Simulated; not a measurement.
## Bands, cutoff and cost in G0W0 for VAg3O4 (C2/c)

How do accuracy and time trade against each other in G0W0 on VAg3O4 (C2/c)?

Program: an electronic-structure code. Level of theory: G0W0 on LDA, plane waves, PAW. Results are calculated unless marked as measured.

Report form: the programs' logs are mostly left out.

In doubt: the elements are of a kind flagged for part-filled d or f shells, though by formal charges that shell is empty here, so the flag may not apply.

**1. Set-up**

The structure is monoclinic, space group C2/c (No. 15). The conventional cell has a = 10.177 Å, b = 4.979 Å, c = 10.215 Å, α = 90.00°, β = 115.69°, γ = 90.00°. V has 4 O at 1.71 to 1.74 Å nearest. Nearest to Ag lie 4 O at 2.17 to 2.51 Å. Nearest to Ag lie 4 O at 2.36 to 2.38 Å. Nearest to O lie 1 V at 1.74 Å and 3 Ag at 2.17 to 2.45 Å. O has 1 V at 1.71 Å and 3 Ag at 2.20 to 2.51 Å nearest. Farther neighbours and most contacts between anions are not listed.

Structure file:

```cif
data_structure
_symmetry_space_group_name_H-M 'P 1'
_symmetry_Int_Tables_number 1
_cell_length_a 5.6646
_cell_length_b 5.6646
_cell_length_c 10.2149
_cell_angle_alpha 112.915
_cell_angle_beta 112.915
_cell_angle_gamma 52.138
_cell_volume 233.20
loop_
_atom_site_label
_atom_site_type_symbol
_atom_site_fract_x
_atom_site_fract_y
_atom_site_fract_z
_atom_site_occupancy
V1 V 0.53616 0.46384 0.25000 1
V2 V 0.46384 0.53616 0.75000 1
Ag3 Ag 0.21932 0.30098 0.40231 1
Ag4 Ag 0.69902 0.78068 0.09769 1
Ag5 Ag 0.78068 0.69902 0.59769 1
Ag6 Ag 0.30098 0.21932 0.90231 1
Ag7 Ag 0.00000 0.00000 0.00000 1
Ag8 Ag 0.00000 0.00000 0.50000 1
O9 O 0.85462 0.38242 0.21073 1
O10 O 0.61758 0.14538 0.28927 1
O11 O 0.14538 0.61758 0.78927 1
O12 O 0.38242 0.85462 0.71073 1
O13 O 0.24073 0.57213 0.10270 1
O14 O 0.42787 0.75927 0.39730 1
O15 O 0.75927 0.42787 0.89730 1
O16 O 0.57213 0.24073 0.60270 1
```

The cell and positions come from the Crystallography Open Database and are kept as given unless a step says otherwise. The default PAW set here is soft_2. Its files were made with PBE.

**2. 159 empty bands, screening to 45 eV**

G0W0 replaces the xc potential by the self-energy, built once from these orbitals. Only a window of levels is corrected, while the sums run over the empty bands that the input names.

File input.yaml:

```yaml
crystal:
  lattice:
    - [5.08835, -2.48935, 0.0]
    - [5.08835, 2.48935, 0.0]
    - [-4.4278563185, 0.0, 9.2053392351]
  atoms:
    - { symbol: V, position: [0.53616, 0.46384, 0.25] }
    - { symbol: V, position: [0.46384, 0.53616, 0.75] }
    - { symbol: Ag, position: [0.21932, 0.30098, 0.40231] }
    - { symbol: Ag, position: [0.69902, 0.78068, 0.09769] }
    - { symbol: Ag, position: [0.78068, 0.69902, 0.59769] }
    - { symbol: Ag, position: [0.30098, 0.21932, 0.90231] }
    - { symbol: Ag, position: [0.0, 0.0, 0.0] }
    - { symbol: Ag, position: [0.0, 0.0, 0.5] }
    - { symbol: O, position: [0.85462, 0.38242, 0.21073] }
    - { symbol: O, position: [0.61758, 0.14538, 0.28927] }
    - { symbol: O, position: [0.14538, 0.61758, 0.78927] }
    - { symbol: O, position: [0.38242, 0.85462, 0.71073] }
    - { symbol: O, position: [0.24073, 0.57213, 0.1027] }
    - { symbol: O, position: [0.42787, 0.75927, 0.3973] }
    - { symbol: O, position: [0.75927, 0.42787, 0.8973] }
    - { symbol: O, position: [0.57213, 0.24073, 0.6027] }
kpoints:
  mp_grid: { grid: [4, 4, 2] }
hamiltonian:
  xc: lda
scf:
  occupations: { method: fixed }
gw:
  n_empty_bands: 159
  ecut_chi: 45
  qp_bands: [v4, c4]
  qp_kpoints: band_edges
  screening: { model: contour_deformation }
```

Launch:

```console
> dft run input.yaml --threads 24 --pin off --max-ram 82944MiB --backend cuda --events-out ev --progress --plain --runs-dir out --devices 1 --max-vram 78GiB
```

Run time: 10 s. Hardware: 1 × NVIDIA GB200 (shared by 2 runs) with 24 threads of Arm Neoverse V2, shared host; peak memory 1.7 GiB; 31 s of CPU time.

Numbers from this step:

| Quantity | Value |
| --- | --- |
| bands summed | 253 |
| RPA ε∞ on this mesh (eigenvalues) | 6.325, 6.327, 7.255 |
| plane waves in the screening matrix | 165 |
| q-points in the mesh | 32 |
| G0W0 gap on the mesh | 1.599 eV |
| k of the valence top | 0.25, -0.25, 0 |
| k of the conduction bottom | 0, 0, 0 |
| starting gap on the mesh | 0.8578 eV |
| Z at the valence top | 0.7228 |
| Z at the conduction bottom | 0.7548 |
| least direct G0W0 gap on the computed points | 2.212 eV |

The gap on the mesh goes from 0.86 eV to 1.60 eV, a correction of +0.74 eV. Between the two edge states, bare exchange in place of the xc potential would open the gap by 7.31 eV, and correlation takes back 6.56 eV.

**3. 452 empty bands, screening to 90 eV**

Bands and screening cutoff are moved together, since each hides the error of the other.

Edit input.yaml of step 2 so:

```diff
@@ -29,4 +29,4 @@
 gw:
-  n_empty_bands: 159
-  ecut_chi: 45
+  n_empty_bands: 452
+  ecut_chi: 90
   qp_bands: [v4, c4]
```

It took 20 s on 1 × NVIDIA GB200 (shared by 2 runs) with 24 threads; peak memory 2.6 GiB.

Numbers from this step:

```
bands summed                                 : 546
RPA ε∞ on this mesh (eigenvalues)            : 6.298, 6.312, 7.240
plane waves in the screening matrix          : 451
q-points in the mesh                         : 32
G0W0 gap on the mesh                         : 1.624 eV
k of the valence top                         : 0.25, -0.25, 0
k of the conduction bottom                   : 0, 0, 0
starting gap on the mesh                     : 0.8578 eV
Z at the valence top                         : 0.7159
Z at the conduction bottom                   : 0.7488
least direct G0W0 gap on the computed points : 2.181 eV
```

Against the run with 4×4×2 mesh, 159 empty bands, screening to 45 eV, the gap moves by +0.03 eV.

**4. 972 empty bands, screening to 150 eV**

Edit input.yaml of step 3 so:

```diff
@@ -29,4 +29,4 @@
 gw:
-  n_empty_bands: 452
-  ecut_chi: 90
+  n_empty_bands: 972
+  ecut_chi: 150.0
   qp_bands: [v4, c4]
```

Wall time 55 s (1 × NVIDIA GB200 (shared by 2 runs) with 24 threads); peak memory 5.1 GiB; 2.5 min of CPU time.

Numbers from this step:

| Item | Value |
| --- | --- |
| bands summed | 1066 |
| RPA ε∞ on this mesh (eigenvalues) | 6.250, 6.269, 7.197 |
| plane waves in the screening matrix | 961 |
| G0W0 gap on the mesh | 1.682 eV |
| k of the valence top | 0.25, -0.25, 0 |
| k of the conduction bottom | 0, 0, 0 |
| starting gap on the mesh | 0.8578 eV |
| least direct G0W0 gap on the computed points | 2.232 eV |

Against the run with 4×4×2 mesh, 452 empty bands, screening to 90 eV, the gap moves by +0.06 eV.

**5. Changing the k mesh: 2×2×2 mesh, 452 empty bands, screening to 90 eV**

A second mesh at equal bands and cutoff isolates the sampling error. Bands and cutoff differ from the step before, so it is read against an earlier run that matches them.

Edit input.yaml of step 4 so:

```diff
@@ -23,3 +23,3 @@
 kpoints:
-  mp_grid: { grid: [4, 4, 2] }
+  mp_grid: { grid: [2, 2, 2] }
 hamiltonian:
@@ -29,4 +29,4 @@
 gw:
-  n_empty_bands: 972
-  ecut_chi: 150.0
+  n_empty_bands: 452
+  ecut_chi: 90
   qp_bands: [v4, c4]
```

The job ended after 5 s (1 × NVIDIA GB200 (shared by 2 runs) with 24 threads; peak memory 1.8 GiB).

Numbers from this step:

```yaml
bands_summed: 546
rpa_eps_infinity_on_this_mesh_eigenvalues: 6.428, 6.598, 7.345
plane_waves_in_the_screening_matrix: 451
g0w0_gap_on_the_mesh: 1.722 eV
k_of_the_valence_top: 0, -0.5, -0.5
k_of_the_conduction_bottom: 0, 0, 0
starting_gap_on_the_mesh: 0.9572 eV
least_direct_g0w0_gap_on_the_computed_points: 2.205 eV
```

Against the run with 4×4×2 mesh, 452 empty bands, screening to 90 eV, the gap moves by +0.10 eV, while the start moved by +0.10 eV. A band edge is found at another k point on this mesh.

**6. Changing the frequency model: 4×4×2 mesh, 452 empty bands, screening to 90 eV, plasmon pole**

A plasmon pole stands in for the full frequency dependence of the screening; this run shows what that costs in accuracy.

Edit input.yaml of step 5 so:

```diff
@@ -23,3 +23,3 @@
 kpoints:
-  mp_grid: { grid: [2, 2, 2] }
+  mp_grid: { grid: [4, 4, 2] }
 hamiltonian:
@@ -33,2 +33,2 @@
   qp_kpoints: band_edges
-  screening: { model: contour_deformation }
+  screening: { model: godby_needs }
```

The job ended after 18 s (1 × NVIDIA GB200 (shared by 2 runs) with 24 threads; peak memory 3.1 GiB; 2.4 min of CPU time).

This step gave:

```
bands summed                                 : 546
plasmon-pole fit frequency                   : 33.34 eV
RPA ε∞ on this mesh (eigenvalues)            : 6.298, 6.312, 7.240
plane waves in the screening matrix          : 451
G0W0 gap on the mesh                         : 1.620 eV
k of the valence top                         : 0.25, -0.25, 0
k of the conduction bottom                   : 0, 0, 0
starting gap on the mesh                     : 0.8578 eV
least direct G0W0 gap on the computed points : 2.169 eV
```

Against the run with 4×4×2 mesh, 452 empty bands, screening to 90 eV, the gap moves by −0.005 eV.

**7. Changing the files: 4×4×2 mesh, 452 empty bands, screening to 90 eV, hard PAW files**

Other atomic data (hard PAW) test the pseudisation: the cutoff goes from 420 to 930 eV, with the same valence electrons.

Edit input.yaml of step 6 so:

```diff
@@ -26,2 +26,3 @@
   xc: lda
+  pseudopotentials: { kind: paw, source: dft }
 scf:
@@ -33,2 +34,2 @@
   qp_kpoints: band_edges
-  screening: { model: godby_needs }
+  screening: { model: contour_deformation }
```

Elapsed: 52 s, on 1 × NVIDIA GB200 (shared by 2 runs) with 24 threads; peak memory 4.9 GiB.

This step gave:

```yaml
bands_summed: 546
rpa_eps_infinity_on_this_mesh_eigenvalues: 6.295, 6.310, 7.236
plane_waves_in_the_screening_matrix: 451
g0w0_gap_on_the_mesh: 1.633 eV
k_of_the_valence_top: 0.25, -0.25, 0
k_of_the_conduction_bottom: 0, 0, 0
starting_gap_on_the_mesh: 0.8606 eV
least_direct_g0w0_gap_on_the_computed_points: 2.190 eV
```

Against the run with 4×4×2 mesh, 452 empty bands, screening to 90 eV, the gap moves by +0.008 eV.

**8. Side by side**

Times are wall times on 1 × NVIDIA GB200 (shared by 2 runs) with 24 threads of Arm Neoverse V2, shared host, good to a factor of about two.

```
 mesh        files            frequency  bands summed  cutoff (eV)  start (eV)  G0W0 (eV)  time  host memory (GiB)
4×4×2  default PAW  contour deformation           253           45       0.858      1.599  10 s                1.7
4×4×2  default PAW  contour deformation           546           90       0.858      1.624  20 s                2.6
4×4×2  default PAW  contour deformation          1066          150       0.858      1.682  55 s                5.1
2×2×2  default PAW  contour deformation           546           90       0.957      1.722   5 s                1.8
4×4×2  default PAW         plasmon pole           546           90       0.858      1.620  18 s                3.1
4×4×2     hard PAW  contour deformation           546           90       0.861      1.633  52 s                4.9
```

The parts of the quasiparticle energy at the two band edges (eV; QP = start + Σx + Σc − Vxc):

```
       run               edge  start      Σx     Σc     Vxc     Z     QP
 253 bands        valence top   9.45  -31.02   4.45  -26.71  0.72   9.59
 253 bands  conduction bottom  10.31  -18.24  -2.12  -21.24  0.75  11.19
 546 bands        valence top   9.45  -31.02   4.26  -26.71  0.72   9.40
 546 bands  conduction bottom  10.31  -18.24  -2.28  -21.24  0.75  11.02
1066 bands        valence top   9.45  -31.02   4.05  -26.71  0.71   9.19
1066 bands  conduction bottom  10.31  -18.24  -2.43  -21.24  0.74  10.87
```

**9. Results**

| Property | Result |
| --- | --- |
| 253 bands, 45 eV | 1.599 eV |
| 546 bands, 90 eV | 1.624 eV |
| 1066 bands, 150 eV | 1.682 eV |
| estimated limit in bands and cutoff | 1.74 eV |
| mesh and start | 4×4×2, LDA |

**Reading.** A line in one over the bands through the two highest rungs gives 1.74 eV, +0.06 eV from the top rung; the pair below gives 1.65 eV, so the estimate is still climbing. The rungs stand 0.14 eV (253 bands), 0.12 eV (546 bands) and 0.06 eV (1066 bands) from it. From 253 to 1066 bands the gap moves by +0.08 eV while the time grows 5.3-fold. Σc changes by −0.40 eV at the valence top and −0.32 eV at the conduction bottom, so the levels themselves move more than the gap between them. On the 2×2×2 mesh in place of 4×4×2 the gap differs by +0.10 eV, of which +0.10 eV is already in the start. The plasmon-pole model gives −0.005 eV against contour deformation, 1 % of the correction, and saved no time in this program. Hard PAW files move the gap by +0.01 eV at equal bands and cutoff, +0.003 eV of it in the start. The 4×4×2 mesh misses a band edge: over a band path and its finer mesh (run apart) the LDA gap is 0.81 eV, so the G0W0 gap over the zone may lie about 0.04 eV below its value on the mesh. The 4×4×2 mesh is coarse for this cell (its supercell is 20 Å along the shortest edge). The RPA ε∞ on it, from the LDA start, is 6.25, 6.27 and 7.20; such meshes misread the long-range screening, most where the gap is narrow. The runs have no spin polarisation. For a closed low-spin shell that is the natural state; where a d or f shell is open it is a constraint, and the gap is then not the crystal's own. A d shell, filled or nearly so, lies near the gap. One-shot GW converges very slowly in bands there, not always from below, and on a semilocal start the gap tends to come out low; starts rich in exact exchange can overshoot instead. With d states at the gap, one-shot GW leans hard on its start. The many-body steps are scalar-relativistic: spin-orbit coupling is not in them.

[Paths, hosts, dates, memory and timing lines, banners, echoed tables and standing remarks are left out of the program output.]

[Logs are printed without paths, hosts, clocks, repeated set-up lines and the standing remarks that a program may print on its own settings, such as how far it seeks lower states.]

[Runs of the session that timed out or met a known fault of the program may be left out.]

[Cells called generated may have been cut or substituted from an entry of the Crystallography Open Database or the Materials Project.]

[Hosts, paths, dates, database ids (printed as entryN), source tags and the programs' standing remarks are cut or masked in the printed files.]
